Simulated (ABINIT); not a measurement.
**SnS2 (Berndtite-2T): changed settings of a GW run in ABINIT**

Aim: change inputs of a GW run on SnS2 (Berndtite-2T) and see what moves.

Main program and level: ABINIT 10.8.3; PBEsol and many-body steps on it, plane waves.

The database entry behind the starting cell differs from later determinations by our own check (c about 0.5 % short), so it need not match the best structure at ambient conditions.

### Step 1. The starting structure

Symmetry: P-3m1, No. 164, trigonal system. The conventional cell has a = 3.639 Å, b = 3.639 Å, c = 5.868 Å, α = 90.00°, β = 90.00°, γ = 120.00°. Sn has 6 S at 2.56 Å nearest. Nearest to S lie 3 Sn at 2.56 Å. Farther neighbours and most contacts between anions are not listed.

Coordinates:

```cif
data_structure
_symmetry_space_group_name_H-M 'P 1'
_symmetry_Int_Tables_number 1
_cell_length_a 3.6390
_cell_length_b 3.6390
_cell_length_c 5.8680
_cell_angle_alpha 90.000
_cell_angle_beta 90.000
_cell_angle_gamma 120.000
_cell_volume 67.30
loop_
_atom_site_label
_atom_site_type_symbol
_atom_site_fract_x
_atom_site_fract_y
_atom_site_fract_z
_atom_site_occupancy
Sn1 Sn 0.00000 0.00000 0.00000 1
S2 S 0.33333 0.66667 0.25000 1
S3 S 0.66667 0.33333 0.75000 1
```

The cell and positions come from the Crystallography Open Database and are kept as given unless a step says otherwise.

### Step 2. Screening, 3×3×2 mesh, 106 bands, screening to 152.4 eV

This step: ABINIT 10.8.3; RPA screening on PBEsol, plane waves, norm-conserving pseudopotentials.

The RPA dielectric matrix is built and inverted for each q.

run.abi reads:

```
acell 3*1.0 Angstrom
rprim 
  3.639000000016 -0.000000000004 0.000000000000
  -1.819500000005 3.151466444388 0.000000000000
  0.000000000000 0.000000000000 5.868000000000
ntypat 2
znucl 50 16
natom 3
typat 1 2 2
xred 
  0.000000000000 0.000000000000 0.000000000000
  0.333333333333 0.666666666667 0.250000000000
  0.666666666667 0.333333333333 0.750000000000
pp_dirpath "pseudos"
pseudos "Sn.upf, S.upf"
ecut 32
ngkpt 3 3 2
nshiftk 1
shiftk 0 0 0
kptopt 1
chksymbreak 0
istwfk *1
occopt 1
irdwfk 1
optdriver 3
nband 106
ecuteps 5.6
inclvkb 2
awtr 1
symchi 1
indata_prefix "in"
outdata_prefix "out"
tmpdata_prefix "tmp"
```

Command:

```
> OMP_NUM_THREADS=1 mpirun -n 4 abinit run.abi > log
```

Log:

```text
.Version 10.8.3 of ABINIT. v10.8.2 released Aug 2026.

 Symmetries : space group P-3 m 1 (#164); Bravais hP (primitive hexag.)
[... echo of the input left out ...]
== DATASET  1 ==================================================================
-   mpi_nproc: 4, omp_nthreads: 1 (-1 if OMP is not activated)

--- !DatasetInfo
iteration_state: {dtset: 1, }
dimensions: {natom: 3, nkpt: 6, mband: 106, nsppol: 1, nspinor: 1, nspden: 1, mpw: 3959, }
cutoff_energies: {ecut:  32.0, pawecutdg:  -1.0, }
electrons: {nelect:   2.60000000E+01, charge:   0.00000000E+00, occopt:   1.00000000E+00, tsmear:   1.00000000E-02, }

 SCREENING: Calculation of the susceptibility and dielectric matrices

 Based on a program developped by R.W. Godby, V. Olevano, G. Onida, and L. Reining.
 Incorporated in ABINIT by V. Olevano, G.-M. Rignanese, and M. Torrent.
.Using double precision arithmetic ; gwpc =  8

[... cell and pseudopotentials left out ...]
--------------------------------------------------------------------------------

 ==== K-mesh for the wavefunctions ====
 Number of points in the irreducible wedge :     6
[... list of points left out ...]
 Together with 12 symmetry operations and time-reversal symmetry
 yields    18 points in the full Brillouin Zone.

 ==== Q-mesh for the screening function ====
 Number of points in the irreducible wedge :     6
[... list of points left out ...]
 Together with 12 symmetry operations and time-reversal symmetry
 yields    18 points in the full Brillouin Zone.

 setmesh: FFT mesh size selected  =    24x   24x   40
          total number of points  =        23040

 vcoul_init : cutoff-mode = AUXILIARY_FUNCTION
 q-points for optical limit:   1
     1)      0.000010    0.000020    0.000030

- screening: taking advantage of time-reversal symmetry
- Maximum band index for partially occupied states nbvw = 13
- Remaining bands to be divided among processors   nbcw = 93
- Number of bands treated by each node ~23

 Number of electrons calculated from density =   26.0000; Expected =   26.0000
 average of density, n =  0.057252
 r_s =    1.6096
 omega_plasma =   23.0808 [eV]

 calculating chi0 at frequencies [eV] :
  1    0.000000E+00    0.000000E+00
  2    0.000000E+00    2.308084E+01

--------------------------------------------------------------------------------
  q-point number  1        q = ( 0.000000, 0.000000, 0.000000) [r.l.u.]
--------------------------------------------------------------------------------
[... chi0 elements left out ...]
 For q-point:  0.000010 0.000020 0.000030
  dielectric constant =  11.8257
  dielectric constant without local fields =  13.7176

  Average fulfillment of the sum rule on Im[epsilon] for q-point    1 :     74.89  [%]
[... wings left out ...]
  q-point number  2        q = ( 0.333333, 0.000000, 0.000000) [r.l.u.]
--------------------------------------------------------------------------------
[... chi0 elements left out ...]
  Average fulfillment of the sum rule on Im[epsilon] for q-point    2 :     82.37  [%]

 [... 4 further q-points ...]
```

Wall time 16 s (4 MPI ranks of Arm Neoverse V1, shared host); peak memory 0.67 GiB; 66 s of CPU time.

This step gave:

| Quantity | Value |
| --- | --- |
| ε∞ with local fields, on this mesh, along the program's q direction | 11.83 |
| the same without local fields | 13.72 |
| plasma frequency | 23.08 eV |
| plane waves in the screening matrix | 287 |

Local fields lower ε∞ by 14 %. On a Γ-centred mesh this coarse the value itself is usually too large, while a short band sum pulls it down.

### Step 3. Base

The self-energy is evaluated for the states that the input lists, and the levels follow from it, in one-shot runs by the linearised quasiparticle equation.

This step: G0W0 on PBEsol, plane waves, norm-conserving pseudopotentials.

run.abi: that of step 2 with these lines changed.

```diff
@@ -24,8 +24,17 @@
 irdwfk 1
-optdriver 3
+optdriver 4
 nband 106
+gwcalctyp 0
+ecutsigx 32
+symsigma 1
+nkptgw 2
+kptgw 
+  0.0000000000 0.0000000000 0.0000000000
+  0.3333333333 0.0000000000 0.5000000000
+bdgw 
+  11 15
+  12 15
 ecuteps 5.6
-inclvkb 2
-awtr 1
-symchi 1
+irdscr 1
+ppmodel 1
 indata_prefix "in"
```

Log:

```text
.Version 10.8.3 of ABINIT. v10.8.2 released Aug 2026.

 Symmetries : space group P-3 m 1 (#164); Bravais hP (primitive hexag.)
[... echo of the input left out ...]
== DATASET  1 ==================================================================
-   mpi_nproc: 4, omp_nthreads: 1 (-1 if OMP is not activated)

--- !DatasetInfo
iteration_state: {dtset: 1, }
dimensions: {natom: 3, nkpt: 6, mband: 106, nsppol: 1, nspinor: 1, nspden: 1, mpw: 3959, }
cutoff_energies: {ecut:  32.0, pawecutdg:  -1.0, }
electrons: {nelect:   2.60000000E+01, charge:   0.00000000E+00, occopt:   1.00000000E+00, tsmear:   1.00000000E-02, }

 SIGMA: Calculation of the GW corrections

 Based on a program developped by R.W. Godby, V. Olevano, G. Onida, and L. Reining.
 Incorporated in ABINIT by V. Olevano, G.-M. Rignanese, and M. Torrent.
.Using double precision arithmetic ; gwpc =  8

[... cell and pseudopotentials left out ...]
--------------------------------------------------------------------------------

 ==== K-mesh for the wavefunctions ====
 Number of points in the irreducible wedge :     6
[... list of points left out ...]
 Together with 12 symmetry operations and time-reversal symmetry
 yields    18 points in the full Brillouin Zone.

 ==== Q-mesh for screening function ====
 Number of points in the irreducible wedge :     6
[... list of points left out ...]
 Together with 12 symmetry operations and time-reversal symmetry
 yields    18 points in the full Brillouin Zone.

 vcoul_init : cutoff-mode = AUXILIARY_FUNCTION
 q-points for optical limit:   1
     1)      0.000010    0.000020    0.000030
 setmesh: FFT mesh size selected  =    32x   32x   60
          total number of points  =        61440

 Number of electrons calculated from density =   26.0000; Expected =   26.0000
 average of density, n =  0.057252
 r_s =    1.6096
 omega_plasma =   23.0808 [eV]

 === KS Band Gaps ===
  >>>> For spin  1
   Minimum direct gap =   1.8449 [eV], located at k-point      :   0.0000  0.0000  0.0000
   Fundamental gap    =   1.8059 [eV], Top of valence bands at :   0.0000  0.0000  0.0000
                                       Bottom of conduction at :   0.3333  0.0000  0.5000
 SIGMA fundamental parameters:
 PLASMON POLE MODEL  1
 number of plane-waves for SigmaX                 3959
 number of plane-waves for SigmaC and W            287
 number of plane-waves for wavefunctions          3959
 number of bands                                   106
 number of independent spin polarizations            1
 number of spinorial components                      1
 number of k-points in IBZ                           6
 number of q-points in IBZ                           6
 number of symmetry operations                      12
 number of k-points in BZ                           18
 number of q-points in BZ                           18
 number of frequencies for dSigma/dE                 9
 frequency step for dSigma/dE [eV]                0.25
 number of omega for Sigma on real axis              0
 max omega for Sigma on real axis  [eV]           0.00
 zcut for avoiding poles [eV]                     0.10

 EPSILON^-1 parameters (SCR file):
 dimension of the eps^-1 matrix on file            287
 dimension of the eps^-1 matrix used               287
 number of plane-waves for wavefunctions          3959
 number of bands                                   106
 number of q-points in IBZ                           6
 number of frequencies                               2
 number of real frequencies                          1
 number of imag frequencies                          1

 matrix elements of self-energy operator (all in [eV])

 Perturbative Calculation

--- !SelfEnergy_ee
iteration_state: {dtset: 1, }
kpoint     : [   0.000,    0.000,    0.000, ]
spin       : 1
KS_gap     :    1.845
QP_gap     :    2.676
Delta_QP_KS:    0.832
data: !SigmaeeData |
     Band     E0 <VxcDFT>   SigX SigC(E0)      Z dSigC/dE  Sig(E)    E-E0       E
       11   3.353 -13.412 -15.950   2.205   0.767  -0.304 -13.667  -0.256   3.098
       12   3.353 -13.412 -15.950   2.205   0.767  -0.304 -13.667  -0.256   3.098
       13   3.750 -13.333 -16.054   2.149   0.768  -0.301 -13.773  -0.440   3.310
       14   5.595 -12.676  -8.621  -3.561   0.793  -0.261 -12.284   0.391   5.986
       15   7.258 -10.749  -6.339  -3.987   0.805  -0.242 -10.409   0.340   7.599

--- !SelfEnergy_ee
iteration_state: {dtset: 1, }
kpoint     : [   0.333,    0.000,    0.500, ]
spin       : 1
KS_gap     :    2.362
QP_gap     :    3.042
Delta_QP_KS:    0.680
data: !SigmaeeData |
     Band     E0 <VxcDFT>   SigX SigC(E0)      Z dSigC/dE  Sig(E)    E-E0       E
       12   2.644 -12.517 -15.358   2.333   0.768  -0.302 -12.907  -0.391   2.253
       13   3.193 -13.144 -15.758   2.214   0.768  -0.303 -13.450  -0.306   2.887
       14   5.556 -12.438  -8.710  -3.256   0.791  -0.264 -12.065   0.373   5.929
       15   8.597 -10.822  -6.237  -4.110   0.800  -0.251 -10.442   0.380   8.977

== END DATASET(S) ==============================================================
================================================================================

 -outvars: echo values of variables after computation  --------
           etotal      0.0000000000E+00
            nband         106
             nkpt           6
          spgroup         164
 [... the other variables as echoed above ...]

 Calculation completed.
```

Elapsed: 11 s, on 4 MPI ranks; peak memory 0.67 GiB.

Numbers from this step:

```yaml
g0w0_gap_on_the_points_computed: 2.619 eV
starting_gap_on_the_mesh: 1.806 eV
k_of_the_valence_top: 0, 0, 0
k_of_the_conduction_bottom: 0.3333, 0, 0.5
z_at_the_valence_top: 0.768
z_at_the_conduction_bottom: 0.791
least_direct_g0w0_gap_on_the_computed_points: 2.676 eV
```

The gap on the mesh goes from 1.81 eV to 2.62 eV, a correction of +0.81 eV.

### Step 4. Coulomb singularity

run.abi: that of step 3 with these lines changed.

```diff
@@ -39,2 +39,3 @@
 ppmodel 1
+gw_icutcoul 0
 indata_prefix "in"
```

Log:

```text
.Version 10.8.3 of ABINIT. v10.8.2 released Aug 2026.

 Symmetries : space group P-3 m 1 (#164); Bravais hP (primitive hexag.)
[... echo of the input left out ...]
== DATASET  1 ==================================================================
-   mpi_nproc: 4, omp_nthreads: 1 (-1 if OMP is not activated)

--- !DatasetInfo
iteration_state: {dtset: 1, }
dimensions: {natom: 3, nkpt: 6, mband: 106, nsppol: 1, nspinor: 1, nspden: 1, mpw: 3959, }
cutoff_energies: {ecut:  32.0, pawecutdg:  -1.0, }
electrons: {nelect:   2.60000000E+01, charge:   0.00000000E+00, occopt:   1.00000000E+00, tsmear:   1.00000000E-02, }

 SIGMA: Calculation of the GW corrections

 Based on a program developped by R.W. Godby, V. Olevano, G. Onida, and L. Reining.
 Incorporated in ABINIT by V. Olevano, G.-M. Rignanese, and M. Torrent.
.Using double precision arithmetic ; gwpc =  8

[... cell and pseudopotentials left out ...]
--------------------------------------------------------------------------------

 ==== K-mesh for the wavefunctions ====
 Number of points in the irreducible wedge :     6
[... list of points left out ...]
 Together with 12 symmetry operations and time-reversal symmetry
 yields    18 points in the full Brillouin Zone.

 ==== Q-mesh for screening function ====
 Number of points in the irreducible wedge :     6
[... list of points left out ...]
 Together with 12 symmetry operations and time-reversal symmetry
 yields    18 points in the full Brillouin Zone.

 === Spherical cutoff ===

  Cutoff radius .........    12.4965 [Bohr]
  Volume of the sphere ..    8174.36 [Bohr^3]
 q-points for optical limit:   1
     1)      0.000010    0.000020    0.000030
 setmesh: FFT mesh size selected  =    32x   32x   60
          total number of points  =        61440

[...]
number of omega for Sigma on real axis              0
 max omega for Sigma on real axis  [eV]           0.00
 zcut for avoiding poles [eV]                     0.10

 EPSILON^-1 parameters (SCR file):
 dimension of the eps^-1 matrix on file            287
 dimension of the eps^-1 matrix used               287
 number of plane-waves for wavefunctions          3959
 number of bands                                   106
 number of q-points in IBZ                           6
 number of frequencies                               2
 number of real frequencies                          1
 number of imag frequencies                          1

 matrix elements of self-energy operator (all in [eV])

 Perturbative Calculation

--- !SelfEnergy_ee
iteration_state: {dtset: 1, }
kpoint     : [   0.000,    0.000,    0.000, ]
spin       : 1
KS_gap     :    1.845
QP_gap     :    2.740
Delta_QP_KS:    0.895
data: !SigmaeeData |
     Band     E0 <VxcDFT>   SigX SigC(E0)      Z dSigC/dE  Sig(E)    E-E0       E
       11   3.353 -13.412 -16.357   2.381   0.769  -0.300 -13.846  -0.434   2.919
       12   3.353 -13.412 -16.357   2.381   0.769  -0.300 -13.846  -0.434   2.919
       13   3.750 -13.333 -16.198   2.105   0.773  -0.294 -13.921  -0.588   3.162
[...]
--- !SelfEnergy_ee
iteration_state: {dtset: 1, }
kpoint     : [   0.333,    0.000,    0.500, ]
spin       : 1
KS_gap     :    2.362
QP_gap     :    3.121
Delta_QP_KS:    0.759
data: !SigmaeeData |
     Band     E0 <VxcDFT>   SigX SigC(E0)      Z dSigC/dE  Sig(E)    E-E0       E
[...]
14   5.556 -12.438  -8.778  -3.305   0.792  -0.263 -12.157   0.282   5.837
       15   8.597 -10.822  -6.290  -4.190   0.798  -0.253 -10.549   0.273   8.870

== END DATASET(S) ==============================================================
================================================================================

 -outvars: echo values of variables after computation  --------
           etotal      0.0000000000E+00
            nband         106
             nkpt           6
          spgroup         164
 [... the other variables as echoed above ...]

 Calculation completed.
```

Wall time 11 s (4 MPI ranks); peak memory 0.67 GiB.

This step gave:

```
G0W0 gap on the points computed              : 2.675 eV
starting gap on the mesh                     : 1.806 eV
k of the valence top                         : 0, 0, 0
k of the conduction bottom                   : 0.3333, 0, 0.5
Z at the valence top                         : 0.773
Z at the conduction bottom                   : 0.792
least direct G0W0 gap on the computed points : 2.74 eV
```

Against G0W0 in ABINIT (3×3×2 mesh, 106 bands, screening to 152.4 eV, Godby-Needs plasmon pole), the gap moves by +0.056 eV.

### Step 5. Side by side

Times are wall times on 4 MPI ranks of Arm Neoverse V1, shared host, good to a factor of about two. A run's time includes the screening step that it read.

| run | mesh | bands | screening cutoff (eV) | DFT gap (eV) | gap on the mesh (eV) | direct (eV) | ε∞ used | time |
| --- | --- | --- | --- | --- | --- | --- | --- | --- |
| base | 3×3×2 | 106 | 152.4 | 1.806 | 2.619 | 2.676 | 11.83 | 28 s |
| Coulomb singularity | 3×3×2 | 106 | 152.4 | 1.806 | 2.675 | 2.740 | 11.83 | 28 s |

### Step 6. Outcome

| Item | Value |
| --- | --- |
| base | 2.619 eV |
| Coulomb singularity | 2.675 eV |
| known limits | not at the basis limit; exchange with frozen shells missing; no spin-orbit coupling; coarse k mesh |

In words: Coulomb singularity: +0.056 eV against base (keys changed: gw_icutcoul). Bands and cutoff are finite, so the gap is not at the basis limit. The miss can reach some tenths of an eV and take either sign; the mesh is an error of its own. In the G0W0 runs levels were corrected at 2 k points alone, so a gap called «on the mesh» is the least over those, and an edge elsewhere would be missed. The 3×3×2 mesh is coarse for this cell, which bears on the long-range parts of exchange and screening. The norm-conserving file of at least one element keeps a d shell over frozen s and p shells of the same row. Exchange with those shells is missing from the self-energy, an error of 0.3 to 0.9 eV in cases checked, whose sign depends on which edge lies on those atoms. The many-body steps are scalar-relativistic: spin-orbit coupling is not in them.

[Paths, hosts, dates, memory and timing lines, banners, echoed tables and standing remarks are left out of the program output.]

[Logs are printed without paths, hosts, clocks, repeated set-up lines and the standing remarks that a program may print on its own settings, such as how far it seeks lower states.]

[Runs of the session that timed out or met a known fault of the program may be left out.]

[Hosts, paths, dates, database ids (printed as entryN), source tags and the programs' standing remarks are cut or masked in the printed files.]

[G0W0 gaps are taken among the corrected bands and points alone; a level outside them can change the order at an edge.]

[Where the unnamed code stands beside ABINIT at settings called matched, ABINIT's density can come from a denser mesh and the files from another edition; pairs whose starting gaps differed by over 0.03 eV were left out, so agreement reads better than it is.]
